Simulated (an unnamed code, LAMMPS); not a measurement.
# Glassy 67P2O5-20BaO-13Al2O3 (mol %) (86 atoms): from LDA to hybrid functionals

Wanted: a ladder of functionals for glassy 67P2O5-20BaO-13Al2O3 (mol %) (86 atoms) at one geometry.

Calculated with the unnamed code; Kohn-Sham DFT, PBE, PAW (set soft_2), plane waves.

Most raw output is cut from this account.

### Step 1. Starting point

The cell holds 86 atoms: 20 P, 3 Ba, 4 Al and 59 O. Cell: a = 10.771 Å, b = 10.771 Å, c = 10.771 Å, α = 90.0°, β = 90.0°, γ = 90.0°. 86 atoms (20 P, 3 Ba, 4 Al, 59 O) placed at random at 2.81 g/cm³, melted at 4000 K for 10 ps at fixed volume with the Morse and Coulomb pair potential with partial charges (Pedone, Malavasi, Menziani, Cormack and Segre, J. Phys. Chem. B 110, 11780 (2006)). Quenched from 4000 K to 300 K at 20 K/ps and fixed volume, held 10 ps at zero pressure, then minimised at fixed cell.

What the set-up can't give: The quench rate of 20 K/ps is many orders above laboratory rates, so the cell is likely richer in defects and strain than a real sample. The starting topology of bonds comes from the classical model, and needn't be the one that DFT or experiment would give. Sampling is at Γ alone, for a cell whose shortest periodic width is 11 Å. Spin–orbit coupling is left out, which matters for the levels of the heavy elements.

### Step 2. How the cell was made

A classical potential supplies the starting structure, since it reaches far longer times than DFT.

This step: classical MD, Morse and Coulomb pair potential with partial charges (Pedone, Malavasi, Menziani, Cormack and Segre, J. Phys. Chem. B 110, 11780 (2006)) (LAMMPS 22 Jul 2025 - Update 4).

File in.lmp:

```
# melt-quench of P20Ba3Al4O59
units metal
atom_style charge
boundary p p p
region box block 0 10.7113 0 10.7113 0 10.7113
create_box 4 box
mass 1 30.9738   # P
mass 2 137.3270   # Ba
mass 3 26.9815   # Al
mass 4 15.9990   # O
create_atoms 1 random 20 781905 NULL overlap 1.5 maxtry 2000
create_atoms 2 random 3 781912 NULL overlap 1.5 maxtry 2000
create_atoms 3 random 4 781919 NULL overlap 1.5 maxtry 2000
create_atoms 4 random 59 781926 NULL overlap 1.5 maxtry 2000
pair_style hybrid/overlay pedone 5.5 coul/long 8.0
pair_coeff * * coul/long
pair_coeff 1 4 pedone 0.831326 2.585833 1.800790 1   # P-O
pair_coeff 2 4 pedone 0.065011 1.547596 3.393410 5   # Ba-O
pair_coeff 3 4 pedone 0.361581 1.900442 2.164818 0.9   # Al-O
pair_coeff 4 4 pedone 0.042395 1.379316 3.618701 22   # O-O
set type 1 charge 3
set type 2 charge 1.2
set type 3 charge 1.8
set type 4 charge -1.2
kspace_style pppm 1.0e-4
neigh_modify delay 0 every 1 check yes
thermo_style custom step time temp pe press density
thermo_modify norm yes
timestep 0.002
thermo 100
min_style cg
minimize 1e-4 1e-4 200 2000
reset_timestep 0
velocity all create 4000 781906 mom yes dist gaussian
# [... 14 lines left out ...]
thermo 1666
fix md all npt temp 300 300 0.2 iso 0 0 2
run 5000 post no
unfix md
thermo 100
min_style cg
minimize 0 1e-3 2000 20000
write_dump all custom glass.dump id type xs ys zs modify sort id
```

Run with:

```sh
lmp -in in.lmp -log none -nocite
```

### Step 3. Plane-wave single point

This run is the reference for what follows, at a cutoff of 420 eV.

File input.yaml:

```yaml
crystal:
  lattice:
    - [10.77141, 0.0, 0.0]
    - [0.0, 10.77141, 0.0]
    - [0.0, 0.0, 10.77141]
  atoms:
    - { symbol: P, position: [0.07407, 0.69339, 0.23456] }
    - { symbol: P, position: [0.81905, 0.10532, 0.76899] }
    - { symbol: P, position: [0.21983, 0.94507, 0.4411] }
    - { symbol: P, position: [0.12817, 0.23153, 0.04379] }
    - { symbol: P, position: [0.20863, 0.005, 0.88252] }
    - { symbol: P, position: [0.03705, 0.3251, 0.44305] }
    - { symbol: P, position: [0.62757, 0.00762, 0.15503] }
    - { symbol: P, position: [0.51261, 0.72726, 0.9379] }
[... 74 atom lines left out ...]
    - { symbol: O, position: [0.99913, 0.60518, 0.15645] }
    - { symbol: O, position: [0.69196, 0.0471, 0.75751] }
    - { symbol: O, position: [0.1588, 0.62217, 0.58902] }
    - { symbol: O, position: [0.90844, 0.04531, 0.67938] }
kpoints:
  mp_grid: { grid: [1, 1, 1] }
hamiltonian:
  xc: pbe
scf:
  occupations: { method: fixed }
output:
  forces: true
  stress: true
  populations: true
  dos:
    method: { smearing: { sigma: 0.08 } }
    de: 0.1
    projected: { site_lists: { Al: [Al], Ba: [Ba], O: [O], P: [P] } }
  eigenvalues: true
  write_density: true
  write_potential: true
  volumetric_format: npy
```

Run with:

```sh
dft run input.yaml --threads 4 --pin off --max-ram 8192MiB --backend cpu --events-out ev --progress --plain --runs-dir out
```

Wall time 18 s (4 threads of Arm Neoverse V2, shared host); peak memory 1.5 GiB; 70 s of CPU time.

Read from the output:

| Property | Result |
| --- | --- |
| free energy | -68630.4894 eV |
| free energy per atom | -798.0289 eV/atom |
| SCF cycles | 10 |
| pressure | 2.968 GPa |
| r.m.s. force component | 1.211 eV/Å |
| longest force | 5.212 eV/Å |
| Fermi energy | 4.229 eV |
| gap (highest filled to lowest empty level) | 2.63 eV |
| spilling of the projection | 0.01728 |

The r.m.s. force component of 1.2 eV/Å and the pressure of 3.0 GPa set the scale for the differences below.

### Step 4. Functional HSE06

HSE06 mixes in a quarter of exact exchange at short range, which counters self-interaction, at a higher cost.

This step: Kohn-Sham DFT, HSE06, PAW (set soft_2), plane waves (unnamed code).

input.yaml: that of step 3 with these lines changed.

```diff
@@ -10,3 +10,3 @@
 hamiltonian:
-  xc: pbe
+  xc: hse06
 scf:
@@ -22,4 +22 @@
   eigenvalues: true
-  write_density: true
-  write_potential: true
-  volumetric_format: npy
```

Elapsed: 4.1 min, on 4 threads; peak memory 3.6 GiB.

The program notes that the exchange threshold is loose for the stress and the SCF threshold is loose for the stress.

Forces differ from the reference by 340 meV/Å r.m.s., 28 % of their size; the pressure by -5.3 GPa and the gap by +1.8 eV. It took 4.1 min and 17 cycles; the reference's time can't be set against it, since the two runs asked for unlike analyses.

The run gave:

| Quantity | Value |
| --- | --- |
| free energy | -68649.8649 eV |
| free energy per atom | -798.2542 eV/atom |
| SCF cycles | 17 |
| pressure | -2.351 GPa |
| r.m.s. force component | 1.249 eV/Å |
| longest force | 5.58 eV/Å |
| Fermi energy | 3.015 eV |
| gap (highest filled to lowest empty level) | 4.401 eV |
| spilling of the projection | 0.01725 |

Length of the force by element and coordination:

| element | coordination | atoms | mean length of the force (eV/Å) | spread | least | most |
| --- | --- | --- | --- | --- | --- | --- |
| Al | all | 4 | 1.05 | 0.301 | 0.558 | 1.33 |
| Al | 4 | 3 | 0.989 | 0.322 | 0.558 | 1.33 |
| Al | 5 | 1 | 1.25 | 0 | 1.25 | 1.25 |
| Ba | all | 3 | 1.55 | 0.356 | 1.22 | 2.05 |
| O | all | 59 | 1.27 | 0.775 | 0.167 | 3.24 |
| O | 1 | 7 | 1.41 | 0.199 | 1.08 | 1.63 |
| O | 2 | 48 | 1.29 | 0.834 | 0.255 | 3.24 |
| O | 3 | 4 | 0.851 | 0.482 | 0.167 | 1.52 |
| P | all | 20 | 3.27 | 1.51 | 0.977 | 5.58 |

Löwdin charges by element and coordination (they lack the spilled electrons, 0.100 e an atom on average):

| element | coordination | atoms | mean charge (e) | spread | least | most |
| --- | --- | --- | --- | --- | --- | --- |
| Al | all | 4 | 1.45 | 0.0465 | 1.38 | 1.49 |
| Al | 4 | 3 | 1.48 | 0.019 | 1.45 | 1.49 |
| Al | 5 | 1 | 1.38 | 0 | 1.38 | 1.38 |
| Ba | all | 3 | 1.83 | 0.0088 | 1.82 | 1.84 |
| O | all | 59 | -0.832 | 0.0688 | -0.981 | -0.720 |
| O | 1 | 7 | -0.868 | 0.0424 | -0.922 | -0.788 |
| O | 2 | 48 | -0.819 | 0.0662 | -0.960 | -0.720 |
| O | 3 | 4 | -0.923 | 0.0401 | -0.981 | -0.868 |
| P | all | 20 | 2.32 | 0.0317 | 2.26 | 2.38 |

Density of states as counts of states in windows of 1 eV (from the Fermi level), total and the larger projections:

| from (eV) | to (eV) | total | O p | P p | Ba p |
| --- | --- | --- | --- | --- | --- |
| -14 | -13 | 15.0 | 5.9 | 1.4 | 5.6 |
| -13 | -12 | 20.9 | 7.5 | 2.0 | 9.6 |
| -12 | -11 | 10.1 | 5.9 | 1.9 | 1.8 |
| -11 | -10 | 8.2 | 5.7 | 1.4 | 0.0 |
| -10 | -9 | 11.7 | 8.3 | 1.3 | 0.0 |
| -9 | -8 | 17.4 | 12.7 | 2.1 | 0.0 |
| -8 | -7 | 26.2 | 20.6 | 2.4 | 0.1 |
| -7 | -6 | 39.1 | 33.0 | 2.3 | 0.1 |
| -6 | -5 | 42.5 | 37.0 | 1.7 | 0.2 |
| -5 | -4 | 45.3 | 40.8 | 1.5 | 0.1 |
| -4 | -3 | 45.8 | 42.3 | 1.3 | 0.1 |
| -3 | -2 | 45.6 | 42.9 | 1.0 | 0.1 |
| -2 | -1 | 18.3 | 17.1 | 0.6 | 0.0 |
| -1 | 0 | 14.4 | 13.7 | 0.3 | 0.0 |
| 0 | 1 | 1.5 | 1.5 | 0.0 | 0.0 |
| 1 | 4 | 0.0 | 0.0 | 0.0 | 0.0 |
| 4 | 5 | 4.3 | 0.2 | 0.4 | 0.0 |

The curve was stored every 0.10 eV, coarse against its broadening of 0.08 eV, so these counts are rough.

With fixed occupations the program's Fermi level is the highest filled level; weight inside the gap is the broadening of levels at its edges.

Between -26 and -14 eV lie 122 more states.

The levels nearest the highest filled one (over half full), pooled over k-points and spins:

| level less the highest filled one (eV) | occupation |
| --- | --- |
| -0.686 | 2 |
| -0.583 | 2 |
| -0.561 | 2 |
| -0.464 | 2 |
| -0.447 | 2 |
| 0 | 2 |
| 4.40 | 0 |
| 4.90 | 0 |
| 4.99 | 0 |
| 5.09 | 0 |
| 5.26 | 0 |
| 5.74 | 0 |

### Step 5. Functional r2SCAN (500 eV)

The meta-GGA r2SCAN uses the kinetic energy density as well as the density and its gradient. Besides, the cutoff goes from 420 to 500 eV.

This step: Kohn-Sham DFT, r2SCAN, PAW (set soft_2), plane waves (unnamed code).

input.yaml: that of step 4 with these lines changed.

```diff
@@ -10,3 +10,3 @@
 hamiltonian:
-  xc: hse06
+  xc: r2scan
 scf:
```

Wall time 40 s (4 threads); peak memory 3.2 GiB; 2.6 min of CPU time.

Forces differ from the reference by 253 meV/Å r.m.s., 21 % of their size; the pressure by -5.0 GPa and the gap by +0.69 eV. It took 40 s and 10 cycles; the reference's time can't be set against it, since the two runs asked for unlike analyses.

### Step 6. Functional LDA

LDA has no gradient correction and tends to overbind.

This step: Kohn-Sham DFT, LDA, PAW (set soft_2), plane waves (unnamed code).

input.yaml: that of step 5 with these lines changed.

```diff
@@ -10,3 +10,3 @@
 hamiltonian:
-  xc: r2scan
+  xc: lda
 scf:
```

It took 17 s on 4 threads; peak memory 1.4 GiB; 63 s of CPU time.

Forces differ from the reference by 240 meV/Å r.m.s., 20 % of their size; the pressure by -6.8 GPa and the gap by -0.065 eV.

### Step 7. Functional PBE0

PBE0 mixes in a quarter of exact exchange at all ranges.

This step: Kohn-Sham DFT, PBE0, PAW (set soft_2), plane waves (unnamed code).

input.yaml: that of step 6 with these lines changed.

```diff
@@ -10,3 +10,3 @@
 hamiltonian:
-  xc: lda
+  xc: pbe0
 scf:
```

Run time: 4.1 min. Hardware: 4 threads; peak memory 3.6 GiB; 16 min of CPU time.

Forces differ from the reference by 343 meV/Å r.m.s., 28 % of their size; the pressure by -5.4 GPa and the gap by +2.6 eV. It took 4.1 min and 18 cycles; the reference's time can't be set against it, since the two runs asked for unlike analyses.

### Step 8. Functional PBEsol

PBEsol restores the gradient expansion of exchange for slowly varying densities and usually gives shorter bonds in solids than PBE.

This step: Kohn-Sham DFT, PBEsol, PAW (set soft_2), plane waves (unnamed code).

input.yaml: that of step 7 with these lines changed.

```diff
@@ -10,3 +10,3 @@
 hamiltonian:
-  xc: pbe0
+  xc: pbesol
 scf:
```

Run time: 17 s. Hardware: 4 threads; peak memory 1.5 GiB; 66 s of CPU time.

Forces differ from the reference by 85 meV/Å r.m.s., 7.0 % of their size; the pressure by -2.8 GPa and the gap by -0.034 eV.

### Step 9. Functional B3LYP

B3LYP mixes in a fifth of exact exchange at all ranges, with LYP correlation.

This step: Kohn-Sham DFT, B3LYP, PAW (set soft_2), plane waves (unnamed code).

input.yaml: that of step 8 with these lines changed.

```diff
@@ -10,3 +10,3 @@
 hamiltonian:
-  xc: pbesol
+  xc: b3lyp
 scf:
```

Run time: 3.9 min. Hardware: 4 threads; peak memory 3.6 GiB; 15 min of CPU time.

Forces differ from the reference by 295 meV/Å r.m.s., 24 % of their size; the pressure by -3.7 GPa and the gap by +2.1 eV. It took 3.9 min and 17 cycles; the reference's time can't be set against it, since the two runs asked for unlike analyses.

### Step 10. With hamiltonian.xc = "revpbe"

This functional strengthens the gradient correction of exchange, which tends to weaken binding against PBE. Changed here: hamiltonian.xc = "revpbe".

This step: Kohn-Sham DFT, revPBE, PAW (set soft_2), plane waves (unnamed code).

input.yaml, the sections that differ from step 9:

```yaml
hamiltonian:
  xc: revpbe
output:
  forces: true
  stress: true
  populations: intrinsic
  dos:
    method: { smearing: { sigma: 0.15 } }
    de: 0.1
    projected: { site_lists: { Al: [Al], Ba: [Ba], O: [O], P: [P] } }
  eigenvalues: true
# crystal, kpoints, scf: as in step 9
```

The job ended after 17 s (4 threads; peak memory 1.5 GiB; 65 s of CPU time).

Forces differ from the reference by 57 meV/Å r.m.s., 4.7 % of their size; the pressure by +2.3 GPa and the gap by +0.062 eV.

### Step 11. Cost against change

Each row is set against the plane-wave reference (Kohn-Sham DFT, PBE, PAW (set soft_2), plane waves; r.m.s. force component 1.21 eV/Å). Times are for 4 threads of Arm Neoverse V2, shared host. The reference's time includes grids, which some other runs skip.

| run | Δ force, r.m.s. (meV/Å) | share of r.m.s. force (%) | Δ pressure (GPa) | Δ gap (eV) | cycles | time | host memory (GiB) |
| --- | --- | --- | --- | --- | --- | --- | --- |
| reference | - | - | - | - | 10 | 18 s | 1.5 |
| functional HSE06 | 340 | 28.1 | -5.32 | 1.77 | 17 | 4.1 min | 3.6 |
| functional r2SCAN (500 eV) | 253 | 20.9 | -4.95 | 0.693 | 10 | 40 s | 3.2 |
| functional LDA | 240 | 19.8 | -6.81 | -0.0648 | 10 | 17 s | 1.4 |
| functional PBE0 | 343 | 28.3 | -5.39 | 2.55 | 18 | 4.1 min | 3.6 |
| functional PBEsol | 85.3 | 7.05 | -2.76 | -0.034 | 10 | 17 s | 1.5 |
| functional B3LYP | 295 | 24.3 | -3.66 | 2.11 | 17 | 3.9 min | 3.6 |
| hamiltonian.xc = "revpbe" | 56.8 | 4.69 | 2.31 | 0.0617 | 10 | 17 s | 1.5 |

[end of part 1 of 2]

[Logs are printed without paths, hosts, clocks, repeated set-up lines and the standing remarks that a program may print on its own settings, such as how far it seeks lower states.]

[Hosts, paths, dates, database ids (printed as entryN), source tags and the programs' standing remarks are cut or masked in the printed files.]
